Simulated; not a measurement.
# The valence band of Sb2S3 as photoemission sees it, part 2 of 3

Wanted: projected DOS of Sb2S3, weighted into photoemission and X-ray emission spectra, at several levels of theory. Spin–orbit coupling is left out of the bands throughout.

DFT, PBEsol, plane-wave PAW, default files, scalar-relativistic (the session's first sound run).

So far: The structure; The base run.

## 2. The base run (continued)

Valence density in the ac plane at fractional y = 0.250, with atoms of Sb and S within 0.2 Å of it. It is the smooth field of the valence electrons, not physical close to the nuclei.

Ten steps, logarithmic in the rise over the least value, from '_' (0 e/Å³) to '@' (19 e/Å³), each cell a mean:
```
..::--==--==--..______....::::::::::--**@@@@##--..______________
..::----::==--::______..::------------++%%%%**--..______________
..::--------::..______::----::--==--::::----::..________________
__..::::::::..________..----------::..........__________________
______..______________..::------::..____________________________
__________________________........______________________________
....____________________________________________________..::::::
--::..______________________________........__________..::--==--
----::..::::....__________________..::------::..______..----::--
==--::--++++==::..______________..::------==--..______..--------
--::--**@@@@##--..______________..::==--::----::______..::------
....--**%%@@**--..______________..::--====--::..________........
__..::--++++--::..______________....::::::::..__________________
____............__________....::..........______........________
________________________..--++++==::..______....::----::..______
______________________..::++%%@@##==::..____..----------::..____
..______________......::::++%%@@##==::..____::----::--==::......
::....______..::--------::--==++==::..______..------==--::::::--
++--..______::--==--------::::::....__________..::::::::::==**##
%%==::..____::----::----::..______________________......::++@@@@
**--::..____..::--------::..__________________________..::==##%%
--::..________..::::::....______________....____________..::----
............________..______________..::::::::..__________......
....::------::..____________..__....::==****++::..______________
```
Columns run along a (11.3 Å), rows up along c (11.2 Å). Atoms in or near the plane, at fractional coordinates: Sb at (0.65, 0.96), Sb at (0.15, 0.54), Sb at (0.97, 0.17), Sb at (0.47, 0.33), S at (0.62, 0.56), S at (0.12, 0.94), S at (0.45, 0.88), S at (0.95, 0.62), S at (0.79, 0.31), S at (0.29, 0.19).

Electrostatic potential energy in the ac plane at fractional y = 0.250, with atoms of Sb and S within 0.2 Å of it. With pseudopotentials it is smooth inside the atoms' cores, unlike the true potential.

Ten even steps from '0' (-29 eV) to '9' (12 eV), each cell a mean:
```
97300058999998778731222379999999
97101048999972115742222479999999
98511379999840101675334789999999
99887899999850003788888999999999
99999999999986457999999999999999
99999999999999999999999999999999
99999999999999999999999999999888
68999999999999999999999999997312
17876678999999999875568999983010
26632236899999999730015999984000
77422223799999999710104899998534
87422224799999999851027999999989
98642246899999999987789999999999
99887788999987667899999999999999
99999999999874223589999865689999
99999999999852222369998500048999
89999999998852222379998301017888
57999998534774223589999620147654
24799985000378777899999987776322
23689984010279999999999999984222
23799997312589999999999999985212
47899999878899999999889999998543
89999999999999999986556899999888
99754689999999999852222589999999
```
Columns run along a (11.3 Å; values clipped at the 3rd and 97th percentile), rows up along c (11.2 Å). Atoms in or near the plane, at fractional coordinates: Sb at (0.65, 0.96), Sb at (0.15, 0.54), Sb at (0.97, 0.17), Sb at (0.47, 0.33), S at (0.62, 0.56), S at (0.12, 0.94), S at (0.45, 0.88), S at (0.95, 0.62), S at (0.79, 0.31), S at (0.29, 0.19).

Recipe: projected DOS times atomic cross section and asymmetry factor (unpolarised light, 54.7° from the beam), occupied states only, Fermi edge at 300 K, a Lorentzian width of 0.1 eV growing by 0 eV per eV of binding energy, and a resolution of 0.2 eV. Curves are cut 10 eV under the photon energy, above any shell that the free atom's threshold puts out of reach, or at the lower edge of the window: 10.8 eV at 21.2 eV, 29.4 eV at 100 eV, 29.4 eV at 1486.7 eV, 29.4 eV at 8047.8 eV and 29.4 eV at 9251.7 eV. Matrix elements of the solid and inelastic losses aren't modelled, nor non-dipole terms, which matter above 3 keV.

How the area divides among the shells (%):

```tsv
shell	21.2 eV	100 eV	1486.7 eV	8047.8 eV	9251.7 eV
S 3s	0.0	7.7	5.6	12.6	13.4
S 3p	78.5	21.1	3.6	1.8	1.6
Sb 5s	0.3	1.7	2.8	16.3	19.0
Sb 5p	21.2	0.9	2.5	8.0	8.6
Sb 4d	0.0	68.6	85.5	61.4	57.5
```

Cross sections used, in Mb an electron:

```tsv
shell	21.2 eV	100 eV	1486.7 eV	8047.8 eV	9251.7 eV
S 3s	-	0.12	9.8e-4	1.5e-5	1.0e-5
S 3p	1.1	0.13	2.5e-4	8.4e-7	5.0e-7
Sb 5s	0.016	0.037	7.3e-4	2.8e-5	2.1e-5
Sb 5p	0.97	0.016	5.0e-4	1.1e-5	7.5e-6
Sb 4d	-	0.29	0.0043	2.1e-5	1.2e-5
```

At this level the gap is 1.23 eV on the path.

## 3. With RPBE

This step: DFT, RPBE, plane-wave PAW, default files, scalar-relativistic.

The run is repeated with RPBE on the same cell, to see how much the levels hang on the functional.

File input.yaml:

```yaml
crystal:
  lattice:
    - [11.311, 0.0, 0.0]
    - [0.0, 3.8389, 0.0]
    - [0.0, 0.0, 11.223]
  atoms:
    - { symbol: Sb, position: [0.64941, 0.25, 0.96398] }
    - { symbol: Sb, position: [0.85059, 0.75, 0.46398] }
    - { symbol: Sb, position: [0.14941, 0.25, 0.53602] }
    - { symbol: Sb, position: [0.35059, 0.75, 0.03602] }
    - { symbol: Sb, position: [0.52939, 0.75, 0.67405] }
    - { symbol: Sb, position: [0.97061, 0.25, 0.17405] }
    - { symbol: Sb, position: [0.02939, 0.75, 0.82595] }
    - { symbol: Sb, position: [0.47061, 0.25, 0.32595] }
    - { symbol: S, position: [0.6249, 0.25, 0.5611] }
    - { symbol: S, position: [0.8751, 0.75, 0.0611] }
    - { symbol: S, position: [0.1249, 0.25, 0.9389] }
    - { symbol: S, position: [0.3751, 0.75, 0.4389] }
    - { symbol: S, position: [0.4502, 0.25, 0.877] }
    - { symbol: S, position: [0.0498, 0.75, 0.377] }
    - { symbol: S, position: [0.9502, 0.25, 0.623] }
    - { symbol: S, position: [0.5498, 0.75, 0.123] }
    - { symbol: S, position: [0.70786, 0.75, 0.80819] }
    - { symbol: S, position: [0.79214, 0.25, 0.30819] }
    - { symbol: S, position: [0.20786, 0.75, 0.69181] }
    - { symbol: S, position: [0.29214, 0.25, 0.19181] }
kpoints:
  mp_grid: { grid: [2, 6, 2] }
  band_path:
    path:
      - [0.0, 0.0, 0.0]
      - [0.5, 0.0, 0.0]
      - [0.5, 0.5, 0.0]
      - [0.0, 0.5, 0.0]
      - [0.0, 0.0, 0.0]
      - [0.0, 0.0, 0.5]
      - [0.5, 0.0, 0.5]
      - [0.5, 0.5, 0.5]
      - [0.0, 0.5, 0.5]
      - [0.0, 0.0, 0.5]
    npoints: 6
scf:
  occupations: { method: fermi_dirac, width: 0.02 }
  n_extra_bands: 40
hamiltonian:
  xc: rpbe
  pseudopotentials: { kind: paw }
output:
  forces: true
  stress: true
  dos:
    projected:
      site_lists:
        Sb1: [0, 1, 2, 3]
        Sb5: [4, 5, 6, 7]
        S9: [8, 9, 10, 11]
        S13: [12, 13, 14, 15]
        S17: [16, 17, 18, 19]
    de: 0.05
    e_range: [-30, 12]
    nscf_kmesh: { grid: [4, 10, 4] }
  fatbands: true
```

On the command line:

```
$ dft run input.yaml --threads 2 --pin off --max-ram 6144MiB --backend cpu --events-out ev --progress --plain --runs-dir out
```

Numbers of over 12 decimals in the logs are rounded to 6 here.

The log of the run:

```text
[...]
Crystal: 20 atoms, lattice volume = 487.323 Å³
Basis set: ecut = 420 eV, 9525 PW (Γ), exchange–correlation on 160×54×160 points (8 copies of the dense FFT grid, shifted against one another)
Bands: 136, of which v1, the nominal top of the filled ones, is band 96 counted from 1 (95 counted from 0)
Symmetry: 8 space group operations
[...]
k-points: 16 of 24
[...]
SCF iter   1: F=—  HF=-62816.471121 eV  |F-HF|=—  |Δ(HF+E_count)|=         —  Δρ=3.01e-3  dr2=3.51e-2  ethr=1.77e-3  ⟨swp⟩=6.0  Hψ=9151  notcnv=0  defer=248
[...]
SCF iter   8: F=-62816.473373 eV  HF=-62816.473373 eV  |F-HF|=1.43e-7  |Δ(HF+E_count)|=   1.68e-6  Δρ=2.50e-6  dr2=5.38e-8  ethr=5.21e-11  ⟨swp⟩=16.6  Hψ=13922  notcnv=0
SCF 1 converged in 8 iterations: F = -62816.473373 eV  dr2 = 5.38e-8
[...]
NSCF: frozen V_eff on 55 k-points
[...]
SCF converged after 8 iterations
Free energy (F): -62816.473373 eV
[...]
Internal energy: -62816.473373 eV  (E = F + TS)
E sigma→0 (E₀):  -62816.473373 eV
Fermi energy:    8.022045 eV
[...]
--- Forces (eV/Å), atoms counted from 1 ---
  atom   1  Sb     0.18000347     0.00000000     0.18430575
  atom   2  Sb    -0.18000347     0.00000000     0.18430575
  atom   3  Sb     0.18000347    -0.00000000    -0.18430575
  atom   4  Sb    -0.18000347    -0.00000000    -0.18430575
  atom   5  Sb    -0.32840627     0.00000000     0.06729109
  atom   6  Sb     0.32840627     0.00000000     0.06729109
  atom   7  Sb    -0.32840627    -0.00000000    -0.06729109
  atom   8  Sb     0.32840627    -0.00000000    -0.06729109
  atom   9  S      0.12749120    -0.00000000    -0.18609399
  atom  10  S     -0.12749120    -0.00000000    -0.18609399
  atom  11  S      0.12749120     0.00000000     0.18609399
  atom  12  S     -0.12749120     0.00000000     0.18609399
  atom  13  S     -0.25956818    -0.00000000    -0.16662211
  atom  14  S      0.25956818    -0.00000000    -0.16662211
  atom  15  S     -0.25956818     0.00000000     0.16662211
  atom  16  S      0.25956818     0.00000000     0.16662211
  atom  17  S      0.21166793     0.00000000     0.05248782
  atom  18  S     -0.21166793     0.00000000     0.05248782
  atom  19  S      0.21166793    -0.00000000    -0.05248782
  atom  20  S     -0.21166793    -0.00000000    -0.05248782
  max |Σ_I F_I| component: 8.33e-17 eV/Å
--- Stress (GPa, compression-positive) ---
        4.952386      -0.000000       0.000000
       -0.000000       4.095708       0.000000
        0.000000       0.000000       3.925880
  P = ⅓ Tr σ = 4.3247 GPa (43.247 kbar)
--- Band table (eV; the first three rows and the last of 16) ---
  k-point 0: bands = [... 92 lower, 7.1171, 7.1238, 7.1532, 7.3496, 8.8290, 8.9500, 8.9577, 9.1825, ... 36 higher]
  k-point 1: bands = [... 92 lower, 7.1270, 7.1270, 7.2499, 7.2499, 8.7087, 8.7087, 9.5029, 9.5029, ... 36 higher]
  k-point 2: bands = [... 92 lower, 6.9457, 7.0402, 7.0428, 7.1626, 9.1789, 9.2088, 9.4889, 9.6920, ... 36 higher]
  k-point 15: bands = [... 92 lower, 6.5377, 6.5377, 6.5377, 6.5377, 9.4869, 9.4869, 9.4869, 9.4869, ... 36 higher]
```

Elapsed: 4.7 min, on 2 threads of Arm Neoverse V2, shared host; peak memory 2.1 GiB; 9.5 min of CPU time.

Numbers from this step:

| Property | Result |
| --- | --- |
| free energy | -62816.4734 eV |
| Fermi energy | 8.022 eV |
| pressure | 4.325 GPa |
| gap on the k-mesh | 1.359 eV |
| share of occupied states in no projected shell | 0.0053 of the occupied states in the window |
| gap on the path | 1.359 eV |
| least direct gap on the path | 1.458 eV |

The electronic bands at the labelled points (eV, zero at the valence-band maximum; v1 is the highest filled band, c1 the lowest empty one):

```tsv
point	v4	v3	v2	v1	c1	c2	c3	c4
Γ	-0.23	-0.23	-0.20	0.00	1.48	1.60	1.61	1.83
halfway	-0.24	-0.14	-0.09	-0.09	1.56	1.65	1.67	1.76
X	-0.21	-0.21	-0.05	-0.05	1.57	1.57	1.82	1.82
halfway	-0.60	-0.60	-0.41	-0.41	1.73	1.73	2.59	2.59
S	-0.47	-0.47	-0.47	-0.47	2.27	2.27	2.27	2.27
halfway	-0.61	-0.61	-0.33	-0.33	2.25	2.25	2.28	2.28
Y	-0.69	-0.69	-0.25	-0.25	2.21	2.21	2.29	2.29
halfway	-0.61	-0.46	-0.44	-0.31	1.64	2.13	2.37	2.56
Γ	-0.23	-0.23	-0.20	0.00	1.48	1.60	1.61	1.83
halfway	-0.26	-0.18	-0.13	-0.08	1.40	1.42	1.85	2.10
Z	-0.22	-0.22	-0.10	-0.10	1.36	1.36	2.15	2.15
halfway	-0.28	-0.28	-0.16	-0.16	1.37	1.37	2.16	2.16
U	-0.36	-0.36	-0.26	-0.26	1.39	1.39	2.16	2.16
halfway	-0.42	-0.42	-0.41	-0.41	2.15	2.15	2.25	2.25
R	-0.81	-0.81	-0.81	-0.81	2.14	2.14	2.14	2.14
halfway	-0.87	-0.87	-0.61	-0.61	1.98	1.98	2.22	2.22
T	-0.76	-0.76	-0.51	-0.51	1.90	1.90	2.22	2.22
halfway	-0.43	-0.43	-0.36	-0.36	2.04	2.04	2.10	2.10
Z	-0.22	-0.22	-0.10	-0.10	1.36	1.36	2.15	2.15
```

Of the projections kept (Sb s, Sb p, S s, S p, not projected), the largest for each band there; the rest of the weight can lie on other orbitals:

```tsv
point	v4	v3	v2	v1	c1	c2	c3	c4
Γ	S p 0.70	S p 0.75	S p 0.68	S p 0.71	Sb p 0.67	Sb p 0.59	Sb p 0.59	Sb p 0.59
X	S p 0.70	S p 0.70	S p 0.72	S p 0.72	Sb p 0.63	Sb p 0.63	Sb p 0.56	Sb p 0.56
S	S p 0.76	S p 0.76	S p 0.76	S p 0.76	Sb p 0.54	Sb p 0.54	Sb p 0.54	Sb p 0.54
Y	S p 0.82	S p 0.82	S p 0.71	S p 0.71	Sb p 0.59	Sb p 0.59	Sb p 0.62	Sb p 0.62
Γ	S p 0.70	S p 0.75	S p 0.68	S p 0.71	Sb p 0.67	Sb p 0.59	Sb p 0.59	Sb p 0.59
Z	S p 0.75	S p 0.75	S p 0.75	S p 0.75	Sb p 0.60	Sb p 0.60	Sb p 0.59	Sb p 0.59
```

Simulated valence spectra by photon energy, shown to 13 eV, since a deeper line would dwarf them at some energies; the 100 % can be that line's tail at the edge; this run's widths, added to any smearing of the DOS itself: Gaussian 0.35 eV, Lorentzian 0.2 eV. The intensity by binding energy, zero at the valence-band maximum; values in % of the maximum within 13 eV:

```tsv
binding energy (eV)	21.2 eV	150 eV	1486.7 eV	5950 eV
-1	2.12	2.05	0.811	0.704
0	24.8	24.7	9.03	9.07
1	89.5	86.8	26.5	20.4
2	82.4	72.6	25.5	19.0
3	86.7	69.0	29.4	24.5
4	71.8	54.8	24.8	20.9
5	40.5	29.4	14.6	12.7
6	3.33	3.76	2.74	3.30
7	4.27	11.0	11.1	16.5
8	9.35	24.7	26.2	41.5
9	13.9	32.1	34.5	58.6
10	0.695	2.07	2.18	2.83
11	-	3.56	3.68	3.83
12	-	99.6	99.5	99.3
```

Maxima picked by a test of local sharpness, so broad peaks and shoulders can be missing; peaks within 0.45 eV of a curve's cut are left out. Valence peaks, by row:

```tsv
photon energy (eV)	binding energy (eV)	height (% of the maximum within 13 eV)	main shell	its share (%)
21.2	8.831	16.28	S 3p	90.94
21.2	6.731	4.651	S 3p	81.53
21.2	4.331	79.27	S 3p	67.2
21.2	3.231	89.04	S 3p	70.2
21.2	2.681	90.49	S 3p	73.8
21.2	2.131	83.59	S 3p	79.06
21.2	1.381	100	S 3p	91.22
21.2	0.5807	87.32	S 3p	90.24
150	12.03	100	S 3s	96.06
150	8.781	38.37	S 3p	38.81
150	6.781	11.85	S 3s	41.17
150	4.331	59.73	S 3p	90.33
150	3.181	69.38	S 3p	91.24
150	2.681	74.09	S 3p	91.3
150	1.331	96.33	S 3p	95.93
150	0.5807	86.24	S 3p	92.56
1487	12.03	100	S 3s	90.41
1487	8.781	40.98	Sb 5s	70.63
1487	6.781	11.93	Sb 5s	50.75
1487	4.331	27.71	Sb 5p	48.62
1487	3.231	30.22	Sb 5p	45.48
1487	2.731	30.51	S 3p	41.42
1487	1.281	27.04	S 3p	63.62
1487	0.5307	30.09	S 3p	49.51
5950	12.03	100	S 3s	86.88
5950	8.831	68.71	Sb 5s	86.64
5950	6.781	17.48	Sb 5s	70.62
5950	4.331	23.7	Sb 5p	70.36
5950	3.231	25.32	Sb 5p	67.19
5950	2.731	25.14	Sb 5p	61.1
5950	0.4807	29.13	Sb 5s	68.7
```

Spectra as before, but with a recipe of its own (widths, and in some runs the light), which changes peak heights and what is resolved: Gaussian 0.35 eV, Lorentzian 0.2 eV plus 0 times the binding energy, linear light, analyser at 0°, Fermi edge at 77 K; some photon energies differ too.

Side by side:

```tsv
quantity	this run	base run	difference
gap on the path (eV)	1.3591	1.2344	0.125
least direct gap on the path (eV)	1.4582	1.3116	0.147
gap on the k-mesh (eV)	1.3591	1.2364	0.123
```

One result that differs is the least direct gap on the path, 1.46 eV against 1.31 eV.

At this level the gap is 1.36 eV on the path.

## 4. With LDA

This step: DFT, LDA, plane-wave PAW, default files, scalar-relativistic.

The run is repeated with LDA on the same cell, to see how much the levels hang on the functional.

input.yaml: that of step 3 with these lines changed.

```diff
@@ -45,3 +45,3 @@
 hamiltonian:
-  xc: rpbe
+  xc: lda
   pseudopotentials: { kind: paw }
```

The log of the run:

```text
[...]
Crystal: 20 atoms, lattice volume = 487.323 Å³
Basis set: ecut = 420 eV, 9525 PW (Γ)
Bands: 136, of which v1, the nominal top of the filled ones, is band 96 counted from 1 (95 counted from 0)
Symmetry: 8 space group operations
[...]
k-points: 16 of 24
[...]
SCF iter   1: F=—  HF=-61126.501450 eV  |F-HF|=—  |Δ(HF+E_count)|=         —  Δρ=6.97e-3  dr2=2.86e-1  ethr=1.77e-3  ⟨swp⟩=6.0  Hψ=9137  notcnv=0  defer=248
[...]
SCF iter   8: F=-61126.407781 eV  HF=-61126.407781 eV  |F-HF|=3.09e-8  |Δ(HF+E_count)|=   4.25e-8  Δρ=2.56e-6  dr2=6.35e-8  ethr=5.21e-11  ⟨swp⟩=15.6  Hψ=13140  notcnv=0
SCF 1 converged in 8 iterations: F = -61126.407781 eV  dr2 = 6.35e-8
[...]
SCF converged after 8 iterations
Free energy (F): -61126.407781 eV
[...]
Internal energy: -61126.407781 eV  (E = F + TS)
E sigma→0 (E₀):  -61126.407781 eV
Fermi energy:    7.530095 eV
[...]
--- Forces (eV/Å), atoms counted from 1 ---
  atom   1  Sb     0.02529635     0.00000000     0.07653027
  atom   2  Sb    -0.02529635     0.00000000     0.07653027
  atom   3  Sb     0.02529635    -0.00000000    -0.07653027
  atom   4  Sb    -0.02529635    -0.00000000    -0.07653027
  atom   5  Sb    -0.11768194     0.00000000     0.07011141
  atom   6  Sb     0.11768194     0.00000000     0.07011141
  atom   7  Sb    -0.11768194    -0.00000000    -0.07011141
  atom   8  Sb     0.11768194    -0.00000000    -0.07011141
  atom   9  S      0.05588900    -0.00000000    -0.08793331
  atom  10  S     -0.05588900    -0.00000000    -0.08793331
  atom  11  S      0.05588900     0.00000000     0.08793331
  atom  12  S     -0.05588900     0.00000000     0.08793331
  atom  13  S     -0.09467857    -0.00000000    -0.03229469
  atom  14  S      0.09467857    -0.00000000    -0.03229469
  atom  15  S     -0.09467857     0.00000000     0.03229469
  atom  16  S      0.09467857     0.00000000     0.03229469
  atom  17  S      0.00370630     0.00000000     0.13566474
  atom  18  S     -0.00370630     0.00000000     0.13566474
  atom  19  S      0.00370630    -0.00000000    -0.13566474
  atom  20  S     -0.00370630    -0.00000000    -0.13566474
  max |Σ_I F_I| component: 2.78e-17 eV/Å
--- Stress (GPa, compression-positive) ---
       -1.183391      -0.000000       0.000000
       -0.000000      -2.137651      -0.000000
        0.000000      -0.000000      -2.425669
  P = ⅓ Tr σ = -1.9156 GPa (-19.156 kbar)
--- Band table (eV; the first three rows and the last of 16) ---
  k-point 0: bands = [... 92 lower, 6.7284, 6.7337, 6.7350, 6.9239, 8.2369, 8.3789, 8.4396, 8.6370, ... 36 higher]
  k-point 1: bands = [... 92 lower, 6.7381, 6.7381, 6.8593, 6.8593, 8.1402, 8.1402, 8.9572, 8.9572, ... 36 higher]
  k-point 2: bands = [... 92 lower, 6.5619, 6.6592, 6.6620, 6.7774, 8.6034, 8.6413, 8.9733, 9.2053, ... 36 higher]
  k-point 15: bands = [... 92 lower, 6.1549, 6.1549, 6.1549, 6.1549, 8.9257, 8.9257, 8.9257, 8.9257, ... 36 higher]
```

Run time: 4.7 min. Hardware: 2 threads; peak memory 2 GiB; 9.4 min of CPU time.

This step gave:

- free energy: -61126.4078 eV
- Fermi energy: 7.530 eV
- pressure: -1.916 GPa
- gap on the k-mesh: 1.216 eV
- share of occupied states in no projected shell: 0.0054 of the occupied states in the window
- gap on the path: 1.211 eV
- least direct gap on the path: 1.273 eV

The electronic bands at the labelled points (eV, zero at the valence-band maximum; v1 is the highest filled band, c1 the lowest empty one):

```tsv
point	v4	v3	v2	v1	c1	c2	c3	c4
Γ	-0.20	-0.19	-0.19	0.00	1.31	1.46	1.52	1.71
halfway	-0.21	-0.13	-0.10	-0.05	1.44	1.53	1.53	1.62
X	-0.20	-0.20	-0.02	-0.02	1.45	1.45	1.70	1.70
halfway	-0.57	-0.57	-0.36	-0.36	1.58	1.58	2.52	2.52
S	-0.44	-0.44	-0.44	-0.44	2.17	2.17	2.17	2.17
halfway	-0.57	-0.57	-0.31	-0.31	2.12	2.12	2.19	2.19
Y	-0.64	-0.64	-0.22	-0.22	2.11	2.11	2.17	2.17
halfway	-0.58	-0.42	-0.39	-0.28	1.49	2.02	2.27	2.49
Γ	-0.20	-0.19	-0.19	0.00	1.31	1.46	1.52	1.71
halfway	-0.24	-0.14	-0.10	-0.06	1.24	1.30	1.72	1.99
Z	-0.19	-0.19	-0.07	-0.07	1.22	1.22	2.03	2.03
halfway	-0.25	-0.25	-0.12	-0.12	1.24	1.24	2.03	2.03
U	-0.34	-0.34	-0.21	-0.21	1.25	1.25	2.03	2.03
halfway	-0.38	-0.38	-0.36	-0.36	2.04	2.04	2.12	2.12
R	-0.77	-0.77	-0.77	-0.77	2.00	2.00	2.00	2.00
halfway	-0.81	-0.81	-0.57	-0.57	1.86	1.86	2.09	2.09
T	-0.70	-0.70	-0.48	-0.48	1.78	1.78	2.09	2.09
halfway	-0.39	-0.39	-0.30	-0.30	1.92	1.92	1.98	1.98
Z	-0.19	-0.19	-0.07	-0.07	1.22	1.22	2.03	2.03
```

Of the projections kept (Sb s, Sb p, S s, S p, not projected), the largest for each band there; the rest of the weight can lie on other orbitals:

```tsv
point	v4	v3	v2	v1	c1	c2	c3	c4
Γ	S p 0.71	S p 0.69	S p 0.76	S p 0.72	Sb p 0.66	Sb p 0.59	Sb p 0.57	Sb p 0.59
X	S p 0.72	S p 0.72	S p 0.73	S p 0.73	Sb p 0.62	Sb p 0.62	Sb p 0.55	Sb p 0.55
S	S p 0.77	S p 0.77	S p 0.77	S p 0.77	Sb p 0.53	Sb p 0.53	Sb p 0.53	Sb p 0.53
Y	S p 0.83	S p 0.83	S p 0.72	S p 0.72	Sb p 0.59	Sb p 0.59	Sb p 0.61	Sb p 0.61
Γ	S p 0.71	S p 0.69	S p 0.76	S p 0.72	Sb p 0.66	Sb p 0.59	Sb p 0.57	Sb p 0.59
Z	S p 0.75	S p 0.75	S p 0.78	S p 0.78	Sb p 0.58	Sb p 0.58	Sb p 0.58	Sb p 0.58
```

The two runs compared:

```tsv
quantity	this run	base run	difference
gap on the path (eV)	1.2113	1.2344	-0.0231
least direct gap on the path (eV)	1.2729	1.3116	-0.0387
gap on the k-mesh (eV)	1.2163	1.2364	-0.0200
```

The two runs differ clearly in the least direct gap on the path: 1.27 eV against 1.31 eV.

At this level the gap is 1.21 eV on the path.

[end of part 2 of 3]

[Logs are printed without paths, hosts, clocks, repeated set-up lines and the standing remarks that a program may print on its own settings, such as how far it seeks lower states.]

[Hosts, paths, dates, database ids (printed as entryN), source tags and the programs' standing remarks are cut or masked in the printed files.]

[Maps of the electrostatic potential energy from the program leave out the sawtooth potential of an applied field or a dipole correction, so their vacuum need not be flat; work functions include it.]

[Peak lists hold at most the 14 tallest peaks of each spectrum; further lines can be left out.]
